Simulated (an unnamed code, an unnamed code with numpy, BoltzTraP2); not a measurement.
**Al2O3 (Corundum): polar coupling, polarons and model mobilities**

Aim: how strongly do carriers in Al2O3 (Corundum) couple to the lattice, and what mobility can be expected?

Method: DFT LDA, scalar-relativistic, plane waves, PAW, in the unnamed code.

**Measured values to reproduce.**

“Raman Spectroscopy and Spectral Signatures of AlScN/Al2O3” (2022, pmc:9693301) reports for Al2O3, corundum, by micro-Raman, 532 nm (single-crystal c-plane substrate): Raman mode (A1g) about 416.7 cm⁻¹.

“A Controllable and Highly Propagative Hybrid Surface Plasmon-Phonon Polariton in a CdZnO-based Two-Interface System” (2019, arxiv:1905.08660) reports for Al2O3, corundum, by infrared reflectance with oscillator fit (bare r-plane substrate): infrared mode (Eu(1) TO, planar mode) 385 cm⁻¹ [fit to r-plane substrate reflectance at 45° p-polarization; weak mode, TO-LO splitting …]; infrared mode (Eu(2) TO, planar mode) 440 cm⁻¹ [oscillator fit to r-plane substrate reflectance at 45° p-polarization]; infrared mode (Eu(3) TO, planar mode) 570 cm⁻¹ [oscillator fit to r-plane substrate reflectance at 45° p-polarization]; infrared mode (Eu(4) TO, planar mode) 633 cm⁻¹ [oscillator fit to r-plane substrate reflectance at 45° p-polarization].

**1. Set-up**

It takes space group R-3c (No. 167, trigonal). Conventional cell: a = 4.761 Å, b = 4.761 Å, c = 12.996 Å, α = 90.00°, β = 90.00°, γ = 120.00°. Al has 6 O at 1.85 to 1.97 Å nearest. Nearest to O lie 4 Al at 1.85 to 1.97 Å. Farther neighbours and most contacts between anions are not listed.

**2. The cell as tabulated**

The cell keeps its given size, so that the results do not carry the functional's error in volume. The ions relax in it.

Contents of input.yaml:

```yaml
crystal:
  lattice:
    - [2.38025, 1.374238, 4.331867]
    - [-2.38025, 1.374238, 4.331867]
    - [0.0, -2.748476, 4.331867]
  atoms:
    - { symbol: Al, position: [0.35216, 0.35216, 0.35216] }
    - { symbol: Al, position: [0.14784, 0.14784, 0.14784] }
    - { symbol: Al, position: [0.64784, 0.64784, 0.64784] }
    - { symbol: Al, position: [0.85216, 0.85216, 0.85216] }
    - { symbol: O, position: [0.55668, 0.94332, 0.25] }
    - { symbol: O, position: [0.25, 0.55668, 0.94332] }
    - { symbol: O, position: [0.94332, 0.25, 0.55668] }
    - { symbol: O, position: [0.44332, 0.05668, 0.75] }
    - { symbol: O, position: [0.75, 0.44332, 0.05668] }
    - { symbol: O, position: [0.05668, 0.75, 0.44332] }
kpoints:
  mp_grid: { grid: [6, 6, 6] }
hamiltonian:
  xc: lda
scf:
  occupations: { method: gaussian, width: 0.02 }
output:
  forces: true
  stress: true
  eigenvalues: true
  populations: true
relax:
  adjacent_minimum: "off"
  f_tol: 0.001
  max_steps: 60
```

Launch:

```bash
> dft run input.yaml --threads 4 --pin off --max-ram 16384MiB --backend cpu --events-out ev --progress --plain --runs-dir out
```

Numbers of over 12 decimals in the logs are rounded to 6 here.

What it wrote:

```text
Engine: dft, aarch64-unknown-linux-gnu
Pseudopotentials: kind: paw
Pseudopotential: Al, paw, valence charge 3, recommended cutoff 420 eV (normal), Al.paw
Pseudopotential: O, paw, valence charge 6, recommended cutoff 420 eV (normal), O.paw
Functional definition: SPW92
  exchange = slater_x
  correlation = pw_c
Crystal: 10 atoms, lattice volume = 85.018 Å³
Basis set: ecut = 420 eV, 1653 PW (Γ)
[...]
- { symbol: O, position: [0.75, 0.444357, 0.055643] }
    - { symbol: O, position: [0.055643, 0.75, 0.444357] }
--- Löwdin populations: 10 sites ---
  site symbol       q [e]
     0     Al      1.7469
     1     Al      1.7469
     2     Al      1.7469
     3     Al      1.7469
     4      O      6.7706
     5      O      6.7706
     6      O      6.7706
     7      O      6.7706
     8      O      6.7706
     9      O      6.7706
  spilling = 0.008095 (of n_electrons = 48.000000)
[key lines of the parts left out:]
SCF converged after 3 iterations
Free energy (F): -5399.826875 eV
Fermi energy:    10.464063 eV
P = ⅓ Tr σ = -5.2383 GPa (-52.383 kbar)
```

Wall time 10 s (4 threads of Arm Neoverse N1, shared host); peak memory 0.42 GiB; 38 s of CPU time.

Hardly anything moved in the relaxation; the energy changed by under 0.2 meV an atom.

Numbers from this step:

| Item | Value |
| --- | --- |
| free energy | -5399.8269 eV |
| pressure | -5.238 GPa |
| energy per atom | -539.9827 eV |
| volume per atom | 8.502 Å³ |
| VBM k | 0, 0, 0 |
| CBM k | 0, 0, 0 |
| gap on the ground-state mesh | 6.179 eV |
| direct gap on the ground-state mesh | 6.179 eV |

**3. Curvature at the band edges**

The curvature is taken from levels at small steps around each extremum, in 13 directions and at two step lengths.

Contents of input.yaml:

```yaml
crystal:
  lattice:
    - [2.3802500188, 1.3742379891, 4.331867]
    - [-2.3802500188, 1.3742379891, 4.331867]
    - [0.0, -2.7484759782, 4.331867]
  atoms:
    - { symbol: Al, position: [0.3520371643, 0.3520371643, 0.3520371643] }
    - { symbol: Al, position: [0.1479628357, 0.1479628357, 0.1479628357] }
    - { symbol: Al, position: [0.6479628357, 0.6479628357, 0.6479628357] }
    - { symbol: Al, position: [0.8520371643, 0.8520371643, 0.8520371643] }
    - { symbol: O, position: [0.5556425398, 0.9443574602, 0.25] }
    - { symbol: O, position: [0.25, 0.5556425398, 0.9443574602] }
    - { symbol: O, position: [0.9443574602, 0.25, 0.5556425398] }
    - { symbol: O, position: [0.4443574602, 0.0556425398, 0.75] }
    - { symbol: O, position: [0.75, 0.4443574602, 0.0556425398] }
    - { symbol: O, position: [0.0556425398, 0.75, 0.4443574602] }
kpoints:
  mp_grid: { grid: [6, 6, 6] }
hamiltonian:
  xc: lda
scf:
  occupations: { method: gaussian, width: 0.01 }
  n_extra_bands: 16
output:
  eigenvalues: true
  eigenstates:
    kpoints:
      - [0.0, 0.0, 0.0]
      - [0.003030628, -0.003030628, 0.0]
      - [0.001749734, 0.001749734, -0.003499468]
      - [0.005515504, 0.005515504, 0.005515504]
      - [0.003380227, -0.000905729, -0.002474498]
      - [0.000905729, -0.003380227, 0.002474498]
      - [0.006043028, 0.001757073, 0.003900051]
      - [-0.001757073, -0.006043028, -0.003900051]
      [... 151 more points cut here ...]
checkpoint:
  read: start.run
  write: ck
  compress: false
  write_wavefunctions: false
  write_every: 100000
```

What it wrote:

```text
[...]
Crystal: 10 atoms, lattice volume = 85.018 Å³
Basis set: ecut = 420 eV, 1653 PW (Γ)
Bands: 40, of which v1, the nominal top of the filled ones, is band 24 counted from 1 (23 counted from 0)
Symmetry: 12 space group operations
[...]
k-points: 32 of 216
[...]
--- Band table (eV; the first three rows and the last of 32) ---
  k-point 0: bands = [... 20 lower, 6.8889, 7.3555, 7.3555, 7.3744, 13.5537, 16.3493, 17.9245, 18.7533, ... 12 higher]
  k-point 1: bands = [... 20 lower, 6.6926, 7.0411, 7.3148, 7.3302, 14.1732, 16.8494, 17.5205, 18.3331, ... 12 higher]
  k-point 2: bands = [... 20 lower, 6.5315, 6.8368, 7.1624, 7.1973, 15.4580, 17.0199, 17.3183, 17.7488, ... 12 higher]
  k-point 31: bands = [... 20 lower, 7.0158, 7.0158, 7.0158, 7.0158, 15.9374, 15.9374, 18.2398, 18.2398, ... 12 higher]
[key lines of the parts left out:]
SCF converged after 2 iterations
Free energy (F): -5399.826875 eV
Fermi energy:    10.464067 eV
```

Run time: 11 s. Hardware: 4 threads; peak memory 0.49 GiB; 43 s of CPU time.

Numbers from this step:

- gap: 6.179 eV
- least direct gap at the extrema: 6.179 eV

Principal masses from central differences at 0.008 and 0.03 1/Å; none where several bands meet, where no mass tensor could be fitted or where the gap at the point is too small for a parabola. Band extrema:

```tsv
band	point	k1	k2	k3	valleys in the zone	degeneracy	E - E_VBM (eV)	direct gap there (eV)	m1 (m_e)	m2 (m_e)	m3 (m_e)	DOS mass of one valley (m_e)	conductivity mass (m_e)	non-parabolicity (1/eV)
conduction	Γ	0	0	0	1	1	6.179	6.179	0.382	0.382	0.411	0.392	0.391	-
valence	Γ	0	0	0	1	1	0	6.179	-	-	-	-	-	-
valence	F	0	-0.5	-0.5	3	1	-0.237	9.634	1.02	3.02	13.2	3.44	2.16	-
```

The refined gap is 6.179 eV, within a few meV of the value on the ground-state mesh.

**4. Deformation potentials**

Levels of different cells share no zero. Differences between bands need none; single edges are taken against the potential at the nuclei.

This step: DFT LDA, scalar-relativistic, plane waves, PAW (unnamed code with numpy post-processing).

Numbers from this step:

```
modulus for uniform scaling (Voigt)     : 236.6 GPa
conduction volume potential             : -11.17 eV, from the electrostatic potential at the nuclei
valence volume potential                : 1.193 eV, from the electrostatic potential at the nuclei
longitudinal constants                  : 464.1, 464.1, 466.9 GPa, along x, y and z of the run's Cartesian frame, ions relaxed
bulk modulus                            : 236.3 GPa
volume deformation potential of the gap : -12.37 eV, dE_gap/dlnV
pressure coefficient of the gap         : 52.3 meV/GPa
```

Central differences at +-0.005; hydro per unit volume strain; mean over a degenerate set; potential at the nuclei: smooth potential under a Gaussian of 0.2 Å, mean over atoms; neither reference gives absolute potentials; axial rows are left out, since a level close to the edge can cross it under strain. Deformation, by row:

```tsv
strain	band	point	kx (Å⁻¹)	ky (Å⁻¹)	kz (Å⁻¹)	dE/d(strain), from the electrostatic potential at the nuclei (eV)	the same from the deepest semicore band (eV)	lowest branch less the mean (eV)	highest branch less the mean (eV)
hydro	conduction	Γ	0	0	0	-11.17	-	-	-
hydro	valence	Γ	0	0	0	1.193	-	-	-
```

One per cent more volume, by uniform scaling, moves the gap of 6.18 eV by -124 meV.

**5. Zone-centre phonons and dielectric response**

Polar scattering is set by the two dielectric constants and the longitudinal optical modes, which linear response at the zone centre gives.

This step: DFT LDA, scalar-relativistic, plane waves, PAW (unnamed code).

input.yaml, the sections that differ from step 3:

```yaml
scf:
  occupations: { method: fixed }
output:
  eigenvalues: true
phonons:
  method: dfpt
  dielectric: true
  rigid_motions: translations
# crystal, kpoints, hamiltonian: as in step 3
# checkpoint: removed
```

What it wrote:

```text
[...]
Crystal: 10 atoms, lattice volume = 85.018 Å³
Basis set: ecut = 420 eV, 1653 PW (Γ), exchange–correlation on 72×72×72 points (8 copies of the dense FFT grid, shifted against one another)
Bands: 34, of which v1, the nominal top of the filled ones, is band 24 counted from 1 (23 counted from 0)
[... 1 set-up line as in the run before ...]
k-points: 112 of 216 (irreducible under 1 space group operation, time reversal used)
[...]
ω (cm⁻¹)  modes    IR ((D/Å)²/amu)
[...]
optical modes at Γ + LO–TO along q̂ = [0.0000, 1.0000, 0.0000]:
      ω (cm⁻¹)  modes    IR ((D/Å)²/amu)
[...]
optical modes at Γ + LO–TO along q̂ = [0.0000, 0.0000, 1.0000]:
      ω (cm⁻¹)  modes    IR ((D/Å)²/amu)
[...]
674.10      1             0.0000
        723.71      2             0.0000
        728.14      1             0.0000
        849.89      1            62.3694
[key lines of the parts left out:]
SCF converged after 8 iterations
Free energy (F): -5399.826881 eV
Fermi energy:    7.374445 eV
```

The job ended after 2.6 min (4 threads; peak memory 1.4 GiB).

This step gave:

```yaml
point_group: -3m
```

ε∞:

```
3.27 0.00 0.00
0.00 3.27 0.00
0.00 0.00 3.23
```

ε₀ (ions relaxed, fixed cell):

```
 9.83  0.00  0.00
 0.00  9.83  0.00
 0.00  0.00 11.92
```

Born charge (rows field, columns displacement) (e), principal values of the symmetric part by kind of site:

```tsv
atom	atoms with these values	low	middle	high	mean
Al1	4	2.95	2.98	2.98	2.97
O5	6	-2.24	-2.08	-1.61	-1.98
```

In full for O5:

```
-2.08  0.00  0.00
 0.00 -1.88  0.27
 0.00  0.36 -1.96
```

No LO-TO term; unit eigenvectors of the mass-weighted matrix. Modes at Γ, with each element's share of the kinetic energy:

```tsv
mode	frequency (cm⁻¹)	symmetry	Al %	O %
1	0.0	-	53	47
2	0.0	-	53	47
3	0.0	-	53	47
4	297.2	A2g	98	2
5	365.9	Eg	2	98
6	365.9	Eg	2	98
7	374.3	Eu	73	27
8	374.3	Eu	73	27
9	386.2	A2u	35	65
10	406.5	A1g	98	2
11	418.6	Eg	43	57
12	418.6	Eg	43	57
13	425.5	Eu	40	60
14	425.5	Eu	40	60
15	434.8	Eg	70	30
16	434.8	Eg	70	30
17	514.3	A2g	1	99
18	550.4	Eu	27	73
19	550.4	Eu	27	73
20	560.4	-	80	20
21	560.4	-	80	20
22	560.7	-	12	88
23	588.4	A1u	84	16
24	610.9	Eu	6	94
25	610.9	Eu	6	94
26	621.6	A1g	2	98
27	674.1	A1u	16	84
28	723.7	Eg	4	96
29	723.7	Eg	4	96
30	728.1	A2g	2	98
```

Displacements in mode 4 (297.2 cm⁻¹), the largest set to 1:
```
Al1  0.00  0.00  1.00
Al2  0.00  0.00  1.00
Al3  0.00  0.00 -1.00
Al4  0.00  0.00 -1.00
O5   0.00  0.16 -0.05
O6  -0.14 -0.08 -0.05
O7   0.14 -0.08 -0.05
O8   0.00 -0.16  0.05
O9   0.14  0.08  0.05
O10 -0.14  0.08  0.05
```

Displacements in mode 12 (418.6 cm⁻¹), the largest set to 1:
```
Al1  0.00  0.77  0.00
Al2  0.67  0.38  0.00
Al3  0.00 -0.77  0.00
Al4 -0.67 -0.38  0.00
O5  -0.58 -0.35  0.46
O6  -0.02 -0.67 -0.46
O7  -0.58 -1.00  0.00
O8   0.58  0.35 -0.46
O9   0.02  0.67  0.46
O10  0.58  1.00  0.00
```

The ions raise the dielectric constant from 3.26 to 10.5, as means over the axes. At Γ itself the modes leave out the LO-TO term; with it the longitudinal polar modes lie above their transverse partners.

**6. Polaron and mobility models**

The masses and dielectric data now enter closed formulas: Feynman's polaron for polar coupling, and, with the potentials and the stiffness, relaxation times for acoustic, polar and impurity scattering.

This step: DFT LDA, scalar-relativistic, plane waves, PAW (unnamed code with numpy post-processing).

This step gave:

```yaml
electron_hydrogenic_level: 48.1 meV, effective-mass donor or acceptor, conductivity mass and static constant
electron_bohr_radius: 14.2 Å
```

Parabolic valleys; elastic rates added, polar scattering with in-scattering (Rode's ladder). Electrons at 300 K, model:

```tsv
n = N_ionised (cm^-3)	mobility (cm²/Vs)	|S| (uV/K)	conductivity (S/cm)	power factor (uW/cm K²)
1.00e15	474	935	0.0759	0.0663
1.00e16	460	738	0.737	0.402
1.00e17	399	548	6.39	1.92
1.00e18	261	361	41.9	5.47
1.00e19	134	166	215	5.96
1.00e20	75	47	1200	2.62
```

Isotropic Froehlich model, one effective LO mode; binding, v, w, mass and radius near 0 K, while the mobility takes v and w at 300 K. Polarons, by row:

```tsv
carrier	Froehlich alpha	alpha hw (meV)	Feynman binding energy (meV)	v	w	model mass v²/w² (band masses)	radius (Å)	Hellwarth mobility at 300 K (cm²/Vs)
electron	1.51	159	163	3.13	2.74	1.3	19.6	124
hole	7.69	812	978	7.1	1.42	24.8	1.25	0.866
```

300 K, model. The mobility, electron, mobility by carriers:

```tsv
carriers (cm^-3)	mobility, electron, mobility (cm²/Vs)
1.0e15	474
1.0e16	460
1.0e17	399
1.0e18	261
1.0e19	134
1.0e20	75
```

Models at n = N_ionised = 1e16 cm^-3; no intervalley or optical deformation scattering. The electron mobility by temperature; values in cm²/Vs:

```tsv
temperature (K)	Hellwarth polaron	acoustic	polar optical	impurity	total
100	1.6e5	13300	2.2e6	10900	4450
150	4040	7260	37800	17300	3440
200	678	4710	4970	24400	1870
300	124	2570	610	39900	460
400	55.3	1670	198	57100	171
500	34.7	1190	96.6	75700	87.7
700	20.7	720	41.3	1.2e5	38.8
```

Models at n = N_ionised = 1e16 cm^-3; no intervalley or optical deformation scattering. Table of hole mobility, Hellwarth polaron by temperature:

```tsv
temperature (K)	hole mobility, Hellwarth polaron (cm²/Vs)
100	1340
150	34.3
200	5.6
300	0.866
400	0.316
500	0.166
700	0.0816
```

Formulas: α = (e²/4πε₀ħ)(1/ε∞ − 1/ε₀)√(m/2ħω) with the density-of-states mass of one valley; Feynman's variational v and w at temperature (Ōsaka), with Hellwarth's mobility on the conductivity mass; acoustic rate ∝ D² kT g(E)/C; Brooks–Herring impurities; elastic rates added at each energy, and the polar term solved with its in-scattering on Rode's ladder of energies E ± ħω; hydrogenic level 13.6 eV · m/ε₀² on the conductivity mass. The relaxation-time rows were computed again from the same inputs, since a first pass had left out the in-scattering and read low.

The models took:

| Property | Result |
| --- | --- |
| masses from | DFT LDA, scalar-relativistic, plane waves, PAW  |
| coupling from | DFT LDA, scalar-relativistic, plane waves, PAW  |
| ε∞ | 3.256  |
| ε static | 10.53  |
| LO energy | 105.5 meV, effective (Hellwarth-Biaggio B) |
| longitudinal modulus | 465 GPa |
| potential reference | electrostatic potential at the nuclei  |
| electron DOS mass | 0.392 m_e, one valley and band |
| electron conductivity mass | 0.391 m_e |
| electron valleys or bands | 1  |
| electron deformation potential | 10.74 eV (0.5 at least) |
| hole DOS mass | 10.2 m_e, one valley and band |
| hole conductivity mass | 3.55 m_e |
| hole valleys or bands | 1  |

**7. What came out**

```
electron polaron                           : α = 1.51, binding 163 meV, Hellwarth mobility (polar modes) 124 cm²/Vs at 300 K
hole polaron                               : α = 7.69, binding 978 meV, Hellwarth mobility (polar modes) 0.866 cm²/Vs at 300 K
electron mobility, model, 300 K, 1e17 cm⁻³ : 399 cm²/Vs
electron hydrogenic level                  : 48.1 meV, effective-mass donor or acceptor, conductivity mass and static constant
electron bohr radius                       : 14.2 Å
```

**Reading.** The relaxation-time mobilities include in-scattering, computed again from the inputs after a first pass without it. The electron couples with intermediate strength. The hole couples strongly (α over 6): the continuum model fails near the lattice spacing, and a small polaron is likely. No relaxation-time mobility is given for the hole: its polar coupling is too strong for a scattering picture. The continuum model cannot tell whether a carrier traps itself on a few atoms, as holes do in many halides and oxides. The polaron radius of the hole lies under the size of the cell, where the continuum picture fails. Two models stand side by side: the polaron model dresses the carrier and counts polar modes alone, while the relaxation-time model keeps the bare mass and adds acoustic and impurity scattering, so their mobilities need not agree. Hellwarth's formula also reads low where kT is well under the phonon energy, by about 3kT/2ħω. For electrons at 300 K and 1e16 cm⁻³ the polar optical scattering limits the model's mobility. These are closed-form models on parabolic, isotropic bands, good for trends. They leave out intervalley, optical deformation and piezoelectric scattering, so where polar coupling is weak the mobilities can be several times too high, for holes up to ten times. Semilocal functionals usually give gaps that are too small, and light masses that are too light along with them. The cell is held at the given size, where this functional leaves a pressure of -5.2 GPa; gaps, masses and elastic constants belong to that cell. Heavy hole masses rest on level differences of a few meV, which the changing plane-wave count disturbs at this cutoff; they can be off by a quarter.

Calculation against experiment:

| quantity | measured | LDA |
| --- | --- | --- |
| Raman mode, A1g (cm⁻¹) | 416.7 | 406 (-2.4 %) |
| infrared mode, Eu(1) TO, planar mode (cm⁻¹) | 385 | 374 (-2.8 %) |
| infrared mode, Eu(2) TO, planar mode (cm⁻¹) | 440 | 426 (-3.3 %) |
| infrared mode, Eu(3) TO, planar mode (cm⁻¹) | 570 | 550 (-3.4 %) |
| infrared mode, Eu(4) TO, planar mode (cm⁻¹) | 633 | 611 (-3.5 %) |

Measured values from pmc:9693301 (2022) and arxiv:1905.08660 (2019).

**Verdict.** Measured modes were matched to the nearest mode of that symmetry; at LDA, 5 of them have a partner, and the computed frequencies miss them by 3.1 % on average (mean signed -3.1 %), which is fair agreement. 2 further measured lines are left out: they lack a usable label, or no computed mode of their label or degeneracy could be paired (by label, or within 15 % without labels). The grades are ours: good and fair within 3 and 7 % for the Raman mode and 3 and 7 % for the infrared mode. For Raman mode and infrared mode the calculation has a static lattice, without zero-point motion or thermal motion.

[Launcher and loader lines and one remark on files are left out of these logs.]

[Logs are printed without paths, hosts, clocks, repeated set-up lines and the standing remarks that a program may print on its own settings, such as how far it seeks lower states.]

[Hosts, paths, dates, database ids (printed as entryN), source tags and the programs' standing remarks are cut or masked in the printed files.]
